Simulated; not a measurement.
**P (layers cut from the bulk crystal): the gap up the ladder of methods**

Which level of theory is worth its cost for the gap of P (layers cut from the bulk crystal)?

Main program and level: unnamed code; density functionals, hybrids and G0W0, plane waves, PAW.

This is a report of a sequence of runs, with most program output left out.

In doubt: masses and optical values from hybrid runs of this build are listed as unsure (step 7), which bears on the screening that GW takes from such a start.

### Step 1. The starting structure

The cell holds 4 atoms: 4 P. Cell: a = 4.440 Å, b = 3.297 Å, c = 27.400 Å, α = 90.0°, β = 90.0°, γ = 90.0°. It derives from P. Vacuum lies along c.

The structure was relaxed with PBE-D3(BJ). The runs that relaxed it are not among those shown. The default PAW set here is soft_1. Its files were made with PBE. The Coulomb interaction is cut off across the vacuum.

### Step 2. PBE on the 4×6×1 mesh

The cheap functional maps the bands first; the places of the edges decide which points the dearer methods must see.

This step: DFT, PBE, plane waves, PAW.

Input file input.yaml:

```yaml
crystal:
  lattice:
    - [4.4396593299, 0.0, 0.0]
    - [0.0, 3.2973472277, 0.0]
    - [0.0, 0.0, 27.4]
  atoms:
    - { symbol: P, position: [0.4175149717, 0.3983795, 0.4612761587] }
    - { symbol: P, position: [0.0824850283, 0.8983795, 0.4612761587] }
    - { symbol: P, position: [0.9175149717, 0.8983795, 0.5387238413] }
    - { symbol: P, position: [0.5824850283, 0.3983795, 0.5387238413] }
  periodic: [true, true, false]
kpoints:
  mp_grid: { grid: [4, 6, 1] }
  band_path:
    path: [[0, 0, 0], [0.5, 0, 0], [0.5, 0.5, 0], [0, 0.5, 0], [0, 0, 0]]
    npoints: 10
hamiltonian:
  xc: pbe
  pseudopotentials: { kind: paw, paw: { folder: "./paw" } }
scf:
  occupations: { method: fermi_dirac, width: 0.02 }
  n_extra_bands: 5
output:
  eigenvalues: true
  write_density: true
  write_potential: true
  elf: true
  volumetric_format: npy
```

On the command line:

```
$ dft run input.yaml --threads 3 --pin off --max-ram 92160MiB --backend cuda --events-out ev --progress --plain --runs-dir out --devices 1 --max-vram 13GiB
```

Run time: 18 s. Hardware: 1 × NVIDIA H100 80GB HBM3 (shared by 6 runs) with 3 threads of AMD EPYC 7R13 (Zen 3), shared host; peak memory 0.97 GiB.

Numbers from this step:

| Property | Result |
| --- | --- |
| filled bands | 10 |
| gap | 0.7343 eV |
| valence top at | k = (0.000, 0.050, 0.000) |
| conduction bottom at | Γ |
| least direct gap | 0.7355 eV |
| cell height | 27.4 Å |
| thickness between outer atoms | 2.122 Å |
| ionisation potential (top face) | 4.909 eV |
| electron affinity (top face) | 4.175 eV |

The gap is indirect, with the least direct gap 0.001 eV higher.

### Step 3. r2SCAN on the 6×8×1 mesh

The meta-GGA depends on the orbitals through the kinetic-energy density, which usually opens the gap somewhat.

This step: DFT, r2SCAN, plane waves, PAW.

input.yaml, the sections that differ from step 2:

```yaml
kpoints:
  mp_grid: { grid: [6, 8, 1] }
  band_path:
    path:
      - [0.0, 0.0, 0.0]
      - [0.5, 0.0, 0.0]
      - [0.5, 0.5, 0.0]
      - [0.0, 0.5, 0.0]
      - [0.0, 0.05, 0.0]
    npoints: 1
hamiltonian:
  xc: r2scan
  pseudopotentials: { kind: paw, paw: { folder: "./paw" } }
scf:
  occupations: { method: fixed }
  n_extra_bands: 5
# crystal, output: as in step 2
```

The job ended after 18 s (1 × NVIDIA H100 80GB HBM3 (shared by 6 runs) with 3 threads; peak memory 1.5 GiB).

Numbers from this step:

- gap: 0.9030 eV
- valence top at: k = (0.000, 0.050, 0.000)
- conduction bottom at: Γ
- least direct gap: 0.9031 eV
- cell height: 27.40 Å
- thickness between outer atoms: 2.122 Å
- ionisation potential (top face): 5.089 eV
- electron affinity (top face): 4.186 eV

The gap stands +0.17 eV against PBE.

### Step 4. HSE06 on the 4×6×1 mesh

The screened hybrid is the usual rung above semilocal functionals: a quarter of exact exchange, cut off beyond a few ångström.

This step: DFT, HSE06, plane waves, PAW.

input.yaml: that of step 3 with these lines changed.

```diff
@@ -12,3 +12,3 @@
 kpoints:
-  mp_grid: { grid: [6, 8, 1] }
+  mp_grid: { grid: [4, 6, 1] }
   band_path:
@@ -22,3 +22,3 @@
 hamiltonian:
-  xc: r2scan
+  xc: hse06
   pseudopotentials: { kind: paw, paw: { folder: "./paw" } }
@@ -27,7 +27,4 @@
   n_extra_bands: 5
+  convergence: { dr2_threshold: 1.0e-10 }
 output:
   eigenvalues: true
-  write_density: true
-  write_potential: true
-  elf: true
-  volumetric_format: npy
```

It took 39 s on 1 × NVIDIA H100 80GB HBM3 (shared by 6 runs) with 3 threads; peak memory 1.8 GiB; 18 s of CPU time.

This step gave:

```yaml
gap: 1.411 eV
valence_top_at: Γ
conduction_bottom_at: Γ
least_direct_gap: 1.411 eV
ionisation_potential_top_face: 5.351 eV
electron_affinity_top_face: 3.940 eV
```

The gap stands +0.68 eV against PBE.

### Step 5. PBE0 on the 4×6×1 mesh

PBE0 differs from HSE06 by long-range exchange, so the pair shows what that tail is worth.

This step: DFT, PBE0, plane waves, PAW.

input.yaml: that of step 4 with these lines changed.

```diff
@@ -22,3 +22,3 @@
 hamiltonian:
-  xc: hse06
+  xc: pbe0
   pseudopotentials: { kind: paw, paw: { folder: "./paw" } }
@@ -27,4 +27,7 @@
   n_extra_bands: 5
-  convergence: { dr2_threshold: 1.0e-10 }
 output:
   eigenvalues: true
+  write_density: true
+  write_potential: true
+  elf: true
+  volumetric_format: npy
```

Wall time 36 s (1 × NVIDIA H100 80GB HBM3 (shared by 6 runs) with 3 threads); peak memory 1.8 GiB; 23 s of CPU time.

This step gave:

| Quantity | Value |
| --- | --- |
| gap | 2.098 eV |
| valence top at | Γ |
| conduction bottom at | Γ |
| least direct gap | 2.098 eV |
| ionisation potential (top face) | 5.699 eV |
| electron affinity (top face) | 3.601 eV |

The gap stands +1.36 eV against PBE.

### Step 6. G0W0@PBE, 6×8×1 mesh, 651 empty bands, screening to 80 eV

Now the one-shot GW correction: screening in the RPA, then the self-energy of the levels asked for.

This step: G0W0 on PBE, plane waves, PAW.

Input file input.yaml:

```yaml
crystal:
  lattice:
    - [4.4396593299, 0.0, 0.0]
    - [0.0, 3.2973472277, 0.0]
    - [0.0, 0.0, 27.4]
  atoms:
    - { symbol: P, position: [0.4175149717, 0.3983795, 0.4612761587] }
    - { symbol: P, position: [0.0824850283, 0.8983795, 0.4612761587] }
    - { symbol: P, position: [0.9175149717, 0.8983795, 0.5387238413] }
    - { symbol: P, position: [0.5824850283, 0.3983795, 0.5387238413] }
  periodic: [true, true, false]
kpoints:
  mp_grid: { grid: [6, 8, 1] }
hamiltonian:
  xc: pbe
  pseudopotentials: { kind: paw, paw: { folder: "./paw" } }
scf:
  occupations: { method: fixed }
  convergence: { dr2_threshold: 1.0e-10 }
gw:
  n_empty_bands: 651
  ecut_chi: 80.0
  qp_bands: [v2, c2]
  qp_kpoints: band_edges
  screening: { model: contour_deformation }
```

The job ended after 83 s (1 × NVIDIA H100 80GB HBM3 (shared by 6 runs) with 3 threads; peak memory 4.1 GiB).

This step gave:

| Property | Result |
| --- | --- |
| bands summed | 661 |
| plane waves in the screening matrix | 653 |
| G0W0 gap on the mesh | 1.513 eV |
| k of the valence top | 0, 0, 0 |
| k of the conduction bottom | 0, 0, 0 |
| starting gap on the mesh | 0.7373 eV |
| least direct G0W0 gap on the computed points | 1.513 eV |

The gap on the mesh goes from 0.74 eV to 1.51 eV, a correction of +0.78 eV. Between the two edge states, bare exchange in place of the xc potential would open the gap by 4.92 eV, and correlation takes back 4.14 eV.

### Step 7. G0W0@HSE06, 6×8×1 mesh, 302 empty bands, screening to 48 eV

One-shot GW remembers its start. Another functional's orbitals and levels show by how much. Bands and cutoff are not those of the step before, so part of the change comes from them.

This step: G0W0 on HSE06, plane waves, PAW.

input.yaml: that of step 6 with these lines changed.

```diff
@@ -14,3 +14,3 @@
 hamiltonian:
-  xc: pbe
+  xc: hse06
   pseudopotentials: { kind: paw, paw: { folder: "./paw" } }
@@ -18,6 +18,5 @@
   occupations: { method: fixed }
-  convergence: { dr2_threshold: 1.0e-10 }
 gw:
-  n_empty_bands: 651
-  ecut_chi: 80.0
+  n_empty_bands: 302
+  ecut_chi: 48.0
   qp_bands: [v2, c2]
```

The job ended after 3.4 min (1 × NVIDIA H100 80GB HBM3 (shared by 6 runs) with 3 threads; peak memory 2.7 GiB; 3.3 min of CPU time).

This step gave:

```yaml
bands_summed: 312
plane_waves_in_the_screening_matrix: 309
g0w0_gap_on_the_mesh: 1.964 eV
k_of_the_valence_top: 0, 0, 0
k_of_the_conduction_bottom: 0, 0, 0
starting_gap_on_the_mesh: 1.396 eV
least_direct_g0w0_gap_on_the_computed_points: 1.964 eV
```

Against the run with 6×8×1 mesh, 651 empty bands, screening to 80 eV on PBE, the gap moves by +0.45 eV, while the start moved by +0.66 eV.

### Step 8. Gap and cost by level

Times are wall times on 1 × NVIDIA H100 80GB HBM3 (shared by 6 runs) with 3 threads of AMD EPYC 7R13 (Zen 3), shared host, good to a factor of about two. G0W0 rows are gaps on the mesh, lowered by the amount that the mesh misses the start's edges, a rough step that assumes the same correction there, and left as they are where G0W0 moved an edge. Each GW time includes its own self-consistent start, and the row with a band path holds that path's cost.

| level | mesh | empty bands, cutoff | gap (eV) | least direct gap (eV) | time |
| --- | --- | --- | --- | --- | --- |
| PBE | 4×6×1 | - | 0.73 | 0.74 | 18 s |
| r2SCAN | 6×8×1 | - | 0.90 | 0.90 | 18 s |
| HSE06 | 4×6×1 | - | 1.41 | 1.41 | 39 s |
| PBE0 | 4×6×1 | - | 2.10 | 2.10 | 36 s |
| G0W0@PBE | 6×8×1 | 651, 80 eV | 1.51 | - | 83 s |
| G0W0@HSE06 | 6×8×1 | 302, 48 eV | 1.96 | - | 3.4 min |

### Step 9. What came out

| Quantity | Value |
| --- | --- |
| PBE | 0.73 eV |
| r2SCAN | 0.90 eV |
| HSE06 | 1.41 eV |
| PBE0 | 2.10 eV |
| G0W0@PBE | 1.51 eV (661 bands) |
| G0W0@HSE06 | 1.96 eV (312 bands) |
| how G0W0 is read | gap on the mesh, lowered by the amount that the mesh misses the start's edges, a rough step that assumes the same correction there |
| known limits | not at the basis limit; coarse mesh for a sheet |

**Reading.** The lowest rung within 0.25 eV of G0W0@PBE is HSE06 (1.41 eV), though that yardstick moves with the start of G0W0. Of the functionals, HSE06 lies nearest G0W0@PBE (−0.10 eV), at 0.47 times its time. The G0W0 values span 0.45 eV over their starting points, which themselves span 0.66 eV; the highest and lowest are at different counts of bands, so the spread is not like for like. PBE0 lies 0.69 eV above HSE06, from the long-range exchange that HSE06 screens away. The G0W0 rows differ in bands and cutoff, so their differences hold a basis part of either sign. Bands and cutoff are finite, so the gap is not at the basis limit. The miss can reach some tenths of an eV and take either sign; the mesh is an error of its own. The mesh in the plane is coarse for a sheet; gap and any exciton binding can still move on denser ones.

[Paths, hosts, dates, memory and timing lines, banners, echoed tables and standing remarks are left out of the program output.]

[Logs are printed without paths, hosts, clocks, repeated set-up lines and the standing remarks that a program may print on its own settings, such as how far it seeks lower states.]

[Runs of the session that timed out or met a known fault of the program may be left out.]

[Cells called generated may have been cut or substituted from an entry of the Crystallography Open Database or the Materials Project.]

[Hosts, paths, dates, database ids (printed as entryN), source tags and the programs' standing remarks are cut or masked in the printed files.]
